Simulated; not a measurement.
# Magnetic state of GdIn5Rh from several starts

Wanted: the moments of GdIn5Rh and the energy of each order that was tried.

Main program and level: unnamed code; PBE with U = 6 eV on Gd f; plane-wave spin-polarised DFT, collinear, PAW, self-consistent single point; PAW set soft_1.

### Step 1. The starting structure

It takes space group P4/mmm (No. 123, tetragonal). The conventional cell has a = 4.646 Å, b = 4.646 Å, c = 7.472 Å, α = 90.00°, β = 90.00°, γ = 90.00°. Nearest to Gd lie 12 In at 3.24 to 3.29 Å. In has 2 Rh at 2.75 Å and 7 In at 2.96 to 3.29 Å and 2 Gd at 3.24 Å nearest. Nearest to In lie 8 In at 3.24 Å and 4 Gd at 3.29 Å. Rh has 8 In at 2.75 Å nearest. Farther neighbours are not listed.

### Step 2. Order 1, typed as ferro +

The first start has every moment pointing the same way.

The input, input.yaml:

```yaml
crystal:
  lattice:
    - [4.64585129, 0.0, 0.0]
    - [0.0, 4.64585129, 0.0]
    - [0.0, 0.0, 7.47232489]
  atoms:
    - { symbol: Gd, position: [0.0, 0.0, 0.0], spin: 7.0 }
    - { symbol: In, position: [0.0, 0.5, 0.30212564] }
    - { symbol: In, position: [0.0, 0.5, 0.69787436] }
    - { symbol: In, position: [0.5, 0.0, 0.30212564] }
    - { symbol: In, position: [0.5, 0.0, 0.69787436] }
    - { symbol: In, position: [0.5, 0.5, 0.0] }
    - { symbol: Rh, position: [0.0, 0.0, 0.5] }
magnetization:
  spin_polarized: true
kpoints:
  mp_grid: { grid: [8, 8, 4] }
hamiltonian:
  xc: pbe
  hubbard:
    sites: [{ species: Gd, l: f, u_eff: 6.0 }]
    projectors: ortho-atomic
  pseudopotentials: { kind: paw, paw: { folder: soft_1 } }
scf:
  occupations: { method: fermi_dirac, width: 0.05 }
  lower_state_search: "off"
checkpoint:
  write: ground.run
  compress: false
  write_wavefunctions: false
  write_every: 100000
output:
  write_density: true
  write_potential: true
  elf: true
  volumetric_format: npy
```

On the command line:

```bash
$ dft run input.yaml --threads 8 --pin off --max-ram 15360MiB --backend cpu --events-out ev --progress --plain --runs-dir out
```

Numbers of over 12 decimals in the logs are rounded to 6 here.

The log of the run:

```text
Engine: dft, aarch64-unknown-linux-gnu
Pseudopotentials: kind: paw
Pseudopotential: Gd, paw, valence charge 18, recommended cutoff 420 eV (normal), soft_1/Gd.paw
Pseudopotential: In, paw, valence charge 13, recommended cutoff 420 eV (normal), soft_1/In.paw
Pseudopotential: Rh, paw, valence charge 17, recommended cutoff 420 eV (normal), soft_1/Rh.paw
Functional definition: PBE
  parameter kappa = 0.804
  parameter beta = 0.066725
  exchange = pbe_x(kappa = kappa, mu = beta*pi^2/3)
  correlation = pbe_c(beta = beta)
Crystal: 7 atoms, lattice volume = 161.282 Å³
Basis set: ecut = 420 eV, 3169 PW (Γ)
Bands: 65, of which v1, the nominal top of the filled ones, is band 50 counted from 1 (49 counted from 0)
Symmetry: 16 space group operations
Space group: P4/mmm (ITA 123), of the structure as read, at distance tolerance 5.4e-5 Å
Magnetic group: BNS 123.339 (UNI 999), of the structure as read, at distance tolerance 5.4e-5 Å
k-points: 45 of 256
Non-local potential: Gd, projectors of the file, l = 0: 3, l = 1: 2, l = 2: 2, l = 3: 3
Non-local potential: In, projectors of the file, l = 0: 2, l = 1: 2, l = 2: 2, l = 3: 1
Non-local potential: Rh, projectors of the file, l = 0: 3, l = 1: 2, l = 2: 2, l = 3: 1
PAW form: soft (Blöchl's): semilocal exchange-correlation on the pseudo side does not see the compensation charge
PAW one-centre angular grid: Gd, 590 points (default); XC on 64 Gauss nodes
PAW one-centre angular grid: In, 590 points (default); XC on 64 Gauss nodes
PAW one-centre angular grid: Rh, 590 points (default); XC on 64 Gauss nodes
Initial density: superposition of atomic densities (chi_scale 0.1, normalization cell, long waves kept (reshape's long-wave potential 0.13 eV rms))
Starting moments: Σ|m| = 7 μB on 1 of 7 sites
Initial wavefunctions: pseudopotential atomic-orbital guess
Functional: x = pbe(κ = 0.804, μ = 0.219515), c = pbe(β = 0.066725)
SCF iter   1: F=—  HF=-43748.844233 eV  |F-HF|=—  |Δ(HF+E_count)|=         —  Δρ=3.91e-1 (↑1.73e-1 ↓3.91e-1)  dr2=1.04e3  dr2_m=2.57e1  M=1.113 μB ∫|m|=1.760 μB  β_m=0.30  ethr=3.10e-3  ⟨swp⟩=6.9  Hψ=22329  notcnv=0  defer=26
preconditioner: auto → Kerker (q_TF=auto, 2.519 Å⁻¹)  [metal: Δε(μ)=0.011 eV  Ē_g=13.436 eV  σ=0.050 eV  W_gap=0.06  n_scr=36 (ndim 8)  ℏωp=27.7 eV  f_vac=0.000  D(μ)=4.85/eV (n_scr^D=36)]
spin=Collinear: Kerker preconditioning applied to the charge; magnetization (m = ρ↑ − ρ↓) channel mixes plain (no charge-response kernel on spin).
SCF iter   2: F=—  HF=-43832.191975 eV  |F-HF|=—  |Δ(HF+E_count)|=    8.33e1  Δρ=4.12e-1 (↑4.12e-1 ↓2.37e-1)  dr2=7.51e2  dr2_m=1.31e1  M=0.633 μB ∫|m|=0.685 μB  β_m=0.30  ethr=3.10e-3  ⟨swp⟩=7.5  Hψ=19175  notcnv=1  defer=505
SCF iter   3: F=—  HF=-43727.277306 eV  |F-HF|=—  |Δ(HF+E_count)|=    1.05e2  Δρ=2.12e-1 (↑8.25e-2 ↓2.12e-1)  dr2=3.53e1  dr2_m=3.02e1  M=6.495 μB ∫|m|=6.688 μB  β_m=1.00  ethr=3.10e-3  ⟨swp⟩=4.9  Hψ=17641  notcnv=0  defer=533
SCF iter   4: F=—  HF=-43718.547310 eV  |F-HF|=—  |Δ(HF+E_count)|=    8.73e0  Δρ=6.22e-2 (↑3.25e-2 ↓6.22e-2)  dr2=4.66e0  dr2_m=3.00e0  M=7.211 μB ∫|m|=7.535 μB  β_m=1.00  ethr=3.10e-3  ⟨swp⟩=4.7  Hψ=14383  notcnv=0  defer=500
SCF iter   5: F=—  HF=-43720.776836 eV  |F-HF|=—  |Δ(HF+E_count)|=    2.23e0  Δρ=2.62e-2 (↑1.55e-2 ↓2.62e-2)  dr2=6.42e0  dr2_m=1.20e-1  M=6.686 μB ∫|m|=7.113 μB  β_m=0.30  ethr=3.10e-3  ⟨swp⟩=3.6  Hψ=11243  notcnv=0  defer=427
Mixer restart at iter 5: flushing history
spin-set hold released at iteration 5 (site moments contracting): the magnetisation degrees of freedom join the quasi-Newton model from the next iteration; the mixer history was flushed
SCF iter   6: F=—  HF=-43724.507917 eV  |F-HF|=—  |Δ(HF+E_count)|=    3.73e0  Δρ=1.42e-2 (↑6.39e-3 ↓1.42e-2)  dr2=1.08e0  dr2_m=3.38e-2  M=7.152 μB ∫|m|=7.443 μB  β_m=0.59  ethr=3.10e-3  ⟨swp⟩=3.9  Hψ=12814  notcnv=0  defer=296
SCF iter   7: F=—  HF=-43728.043604 eV  |F-HF|=—  |Δ(HF+E_count)|=    3.54e0  Δρ=1.13e-2 (↑1.13e-2 ↓9.85e-3)  dr2=1.73e0  dr2_m=4.76e-3  M=7.148 μB ∫|m|=7.451 μB  β_m=0.71  ethr=1.08e-3  ⟨swp⟩=3.9  Hψ=13269  notcnv=0  defer=361
SCF iter   8: F=—  HF=-43728.063465 eV  |F-HF|=—  |Δ(HF+E_count)|=   1.99e-2  Δρ=1.22e-2 (↑1.89e-3 ↓1.22e-2)  dr2=3.87e-1  dr2_m=5.37e-2  M=7.167 μB ∫|m|=7.435 μB  β_m=0.66  ethr=1.08e-3  ⟨swp⟩=3.5  Hψ=13031  notcnv=0  defer=323
SCF iter   9: F=—  HF=-43728.033825 eV  |F-HF|=—  |Δ(HF+E_count)|=   2.96e-2  Δρ=7.13e-3 (↑3.08e-3 ↓7.13e-3)  dr2=2.74e-1  dr2_m=1.95e-2  M=7.155 μB ∫|m|=7.420 μB  β_m=0.70  ethr=3.87e-4  ⟨swp⟩=3.3  Hψ=11774  notcnv=0  defer=297
SCF iter  10: F=—  HF=-43728.030745 eV  |F-HF|=—  |Δ(HF+E_count)|=   3.08e-3  Δρ=4.90e-3 (↑1.26e-3 ↓4.90e-3)  dr2=1.23e-1  dr2_m=7.27e-3  M=7.148 μB ∫|m|=7.415 μB  β_m=0.85  ethr=2.74e-4  ⟨swp⟩=2.4  Hψ=6433  notcnv=0  defer=297
SCF iter  11: F=—  HF=-43728.008442 eV  |F-HF|=—  |Δ(HF+E_count)|=   2.23e-2  Δρ=8.12e-4 (↑4.79e-4 ↓8.12e-4)  dr2=3.49e-3  dr2_m=4.00e-4  M=7.126 μB ∫|m|=7.390 μB  β_m=0.93  ethr=1.23e-4  ⟨swp⟩=3.4  Hψ=11998  notcnv=0  defer=323
SCF iter  12: F=—  HF=-43728.009474 eV  |F-HF|=—  |Δ(HF+E_count)|=   1.03e-3  Δρ=8.62e-4 (↑1.64e-4 ↓8.62e-4)  dr2=1.39e-3  dr2_m=2.60e-4  M=7.122 μB ∫|m|=7.387 μB  β_m=0.96  ethr=3.49e-6  ⟨swp⟩=2.3  Hψ=10587  notcnv=0  defer=334
SCF iter  13: F=—  HF=-43728.009565 eV  |F-HF|=—  |Δ(HF+E_count)|=   9.14e-5  Δρ=4.40e-4 (↑1.12e-4 ↓4.40e-4)  dr2=6.18e-4  dr2_m=5.85e-5  M=7.123 μB ∫|m|=7.388 μB  β_m=0.97  ethr=1.39e-6  ⟨swp⟩=1.7  Hψ=5799  notcnv=0  defer=330
SCF iter  14: F=—  HF=-43728.009445 eV  |F-HF|=—  |Δ(HF+E_count)|=   1.21e-4  Δρ=3.44e-5 (↑2.38e-5 ↓3.44e-5)  dr2=4.96e-6  dr2_m=3.43e-7  M=7.124 μB ∫|m|=7.390 μB  β_m=0.98  ethr=6.18e-7  ⟨swp⟩=2.1  Hψ=10184  notcnv=0  defer=330
SCF iter  15: F=—  HF=-43728.009446 eV  |F-HF|=—  |Δ(HF+E_count)|=   1.58e-6  Δρ=8.65e-6 (↑8.62e-6 ↓8.65e-6)  dr2=5.98e-7  dr2_m=3.17e-9  M=7.124 μB ∫|m|=7.390 μB  β_m=0.94  ethr=4.96e-9  ⟨swp⟩=2.0  Hψ=9997  notcnv=0  defer=331
SCF iter  16: F=—  HF=-43728.009447 eV  |F-HF|=—  |Δ(HF+E_count)|=   1.18e-8  Δρ=3.80e-6 (↑3.80e-6 ↓3.28e-6)  dr2=1.50e-7  dr2_m=9.46e-10  M=7.124 μB ∫|m|=7.390 μB  β_m=0.97  ethr=5.98e-10  ⟨swp⟩=2.0  Hψ=9220  notcnv=0  defer=331
SCF iter  17: F=-43728.009447 eV  HF=-43728.009447 eV  |F-HF|=3.88e-9  |Δ(HF+E_count)|=   1.01e-8  Δρ=1.11e-6 (↑1.06e-6 ↓1.11e-6)  dr2=1.12e-8  dr2_m=1.45e-11  M=7.124 μB ∫|m|=7.390 μB  ethr=1.00e-10  ⟨swp⟩=10.9  Hψ=21093  notcnv=0
SCF 1 converged in 17 iterations: F = -43728.009447 eV  dr2 = 1.12e-8
  greatest PAW one-centre occupation: 1.000 electrons in one spin orbital (limit 2), on the Rh atom at site 6 (counted from 0), in its partial waves of l = 0
SCF converged after 17 iterations
Magnetization: 7.1240 μB (53.5620 up, 46.4380 down)
Absolute magnetization: 7.3904 μB (∫|ρ↑−ρ↓|, with the PAW one-centre terms)
Spin contamination: 0.0501 ħ² per cell (⟨S²⟩ above its minimum at these occupations)
Per-site moments (μB) at R_I (Å): [(7.134458, 1.336185), (-0.00860552, 1.135851), (-0.00860552, 1.135851), (-0.00860552, 1.135851), (-0.00860552, 1.135851), (-0.016556, 1.336185), (-0.023964, 1.135851)]
Free energy (F): -43728.009447 eV
Harris-Foulkes:  -43728.009447 eV  (|F-HF|=3.88e-9)
Internal energy: -43727.989540 eV  (E = F + TS)
E sigma→0 (E₀):  -43727.999493 eV
Entropy (-TS):   -0.019907 eV (-2.844 meV/atom)
Fermi energy:    13.017923 eV
--- Per-component energies (eV) ---
  E_band       = -231.020018
  E_kinetic    = 1992.974749
  E_local      = -9282.142116  (includes V_loc(G=0)·N_el)
  E_nonlocal   = 2377.619123
  E_hartree    = 3757.653862
  E_xc         = -1137.734012
  E_vxc        = -923.897972  (∫ρ·V_xc dr)
  E_hubbard    = 0.084358  (on-site DFT+U / exact-exchange correction)
  E_vhub       = -20.874082  (the Hubbard potential's part of the band-sum identity)
  E_paw        = -31153.039582  (= ΣΔE_a)
  E_vpaw       = -1890.010247  (= ΣTr[D̂ρ^β])
  E_aug_tail   = 0.000826  (compensation charges beyond the density's cutoff)
  E_ewald      = -10283.406748
  E_smearing   = -0.019907  (= −TS)
  E_closure    = 0.000000  (closes the sum)
  Σ components = -43728.009447   (vs F -43728.009447, Δ=0.00e0)
--- Band table (eV; the first three rows and the last of 90) ---
  k-point 0 ↑: bands = [... 46 lower, 10.4931, 11.0444, 11.1063, 11.3270, 11.3270, 12.3635, 13.4361, 13.4361, ... 11 higher]
  k-point 1 ↑: bands = [... 46 lower, 10.4297, 10.6714, 11.1064, 11.2863, 11.2863, 12.7693, 12.8727, 13.2493, ... 11 higher]
  k-point 2 ↑: bands = [... 46 lower, 10.0172, 10.4110, 11.1064, 11.2343, 11.2343, 11.8989, 13.1178, 13.1178, ... 11 higher]
  k-point 44 ↓: bands = [... 46 lower, 12.2875, 12.2875, 13.8003, 15.2897, 15.2897, 15.7412, 15.7610, 15.7610, ... 11 higher]
Occupation matrices written to <dir>
```

The job ended after 13 s (8 threads of Arm Neoverse V2, shared host; peak memory 1.4 GiB).

Reading the cycles: dr2 is the Hartree energy of the density residual (eV), the measure of convergence; HF is the Harris–Foulkes estimate of the energy, which meets the free energy F at convergence.

Site moment by atom:

| atom | site moment (μB) |
| --- | --- |
| Gd1 | 7.13 |
| In2 | -0.01 |
| In3 | -0.01 |
| In4 | -0.01 |
| In5 | -0.01 |
| In6 | -0.02 |
| Rh7 | -0.02 |

The run ends ferromagnetic, with moments up to 7.13 μB.

Spin density in the ac plane at fractional y = 0.000, with atoms of Gd and In and Rh within 0.2 Å of it.

Ten even steps from '0' (0 e/Å³) to '9' (14 e/Å³), each cell a mean:
```
73000000000014
10000000000001
00000000000000
00000000000000
00000000000000
00000000000000
00000000000000
00000000000000
00000000000000
00000000000000
00000000000000
00000000000000
00000000000000
00000000000000
00000000000000
00000000000000
00000000000000
00000000000000
00000000000000
00000000000000
42000000000003
94000000000017
```
Columns run along a (4.6 Å), rows up along c (7.5 Å). Atoms in or near the plane, at fractional coordinates: Gd at (0.00, 0.00), In at (0.50, 0.30), In at (0.50, 0.70), Rh at (0.00, 0.50).

Valence density in the ac plane at fractional y = 0.000, with atoms of Gd and In and Rh within 0.2 Å of it. It is the smooth field of the valence electrons, not physical close to the nuclei.

Values in e/Å³, 22 rows by 14 columns, each cell a mean:
```
12  7  2  0  0  0  0  0  0  0  0  1  4  9
 5  3  1  0  0  0  0  0  0  0  0  1  2  4
 1  1  0  0  0  0  0  0  0  0  0  0  0  1
 0  0  0  0  0  0  1  1  0  0  0  0  0  0
 0  0  0  0  0  1  3  3  2  1  0  0  0  0
 0  0  0  0  1  3  6  8  5  2  0  0  0  0
 0  0  0  0  1  4  8 10  6  2  0  0  0  0
 1  0  0  0  1  2  5  6  4  1  0  0  0  0
 3  2  1  0  0  1  2  2  1  1  0  0  1  2
 9  5  2  0  0  0  0  0  0  0  0  1  3  7
13  9  3  1  0  0  0  0  0  0  0  1  5 11
11  7  2  1  0  0  0  0  0  0  0  1  4  9
 5  3  1  0  0  0  1  1  1  0  0  1  2  4
 1  1  0  0  0  2  4  4  3  1  0  0  1  1
 0  0  0  0  1  3  7  9  6  2  0  0  0  0
 0  0  0  0  1  3  8  9  6  2  0  0  0  0
 0  0  0  0  0  2  4  5  3  1  0  0  0  0
 0  0  0  0  0  1  1  1  1  0  0  0  0  0
 1  0  0  0  0  0  0  0  0  0  0  0  0  0
 3  2  1  0  0  0  0  0  0  0  0  0  1  2
 9  5  2  0  0  0  0  0  0  0  0  1  3  7
15  9  3  1  0  0  0  0  0  0  0  1  5 12
```
Columns run along a (4.6 Å), rows up along c (7.5 Å). Atoms in or near the plane, at fractional coordinates: Gd at (0.00, 0.00), In at (0.50, 0.30), In at (0.50, 0.70), Rh at (0.00, 0.50).

ELF in the ac plane at fractional y = 0.000, with atoms of Gd and In and Rh within 0.2 Å of it. It is the smooth field of the valence electrons, not physical close to the nuclei.

Ten even steps from '0' (0.01) to '9' (0.76), each cell a mean:
```
59941233211797
99721344421489
76313444442246
11124333333211
12343321233321
33433200023443
33433100023433
33333200123333
65333322233346
97533333333368
98634443443479
98534433343479
76433332333357
43333211223334
23333100023433
33433100023443
22343210133432
11233333334211
43123433343124
98522344431379
89931234311699
17951133212795
```
Columns run along a (4.6 Å), rows up along c (7.5 Å). Atoms in or near the plane, at fractional coordinates: Gd at (0.00, 0.00), In at (0.50, 0.30), In at (0.50, 0.70), Rh at (0.00, 0.50).

(Continued in part 2 of 2.)

[Logs and program files are shortened in this print: banners, set-up blocks, solver, clock and traceback lines can be left out without a mark of their own.]

[Logs are printed without paths, hosts, clocks, repeated set-up lines and the standing remarks that a program may print on its own settings, such as how far it seeks lower states.]

[Hosts, paths, dates, database ids (printed as entryN), source tags and the programs' standing remarks are cut or masked in the printed files.]

[Where a cell is said to come from a database of computed structures, the database is the Materials Project.]
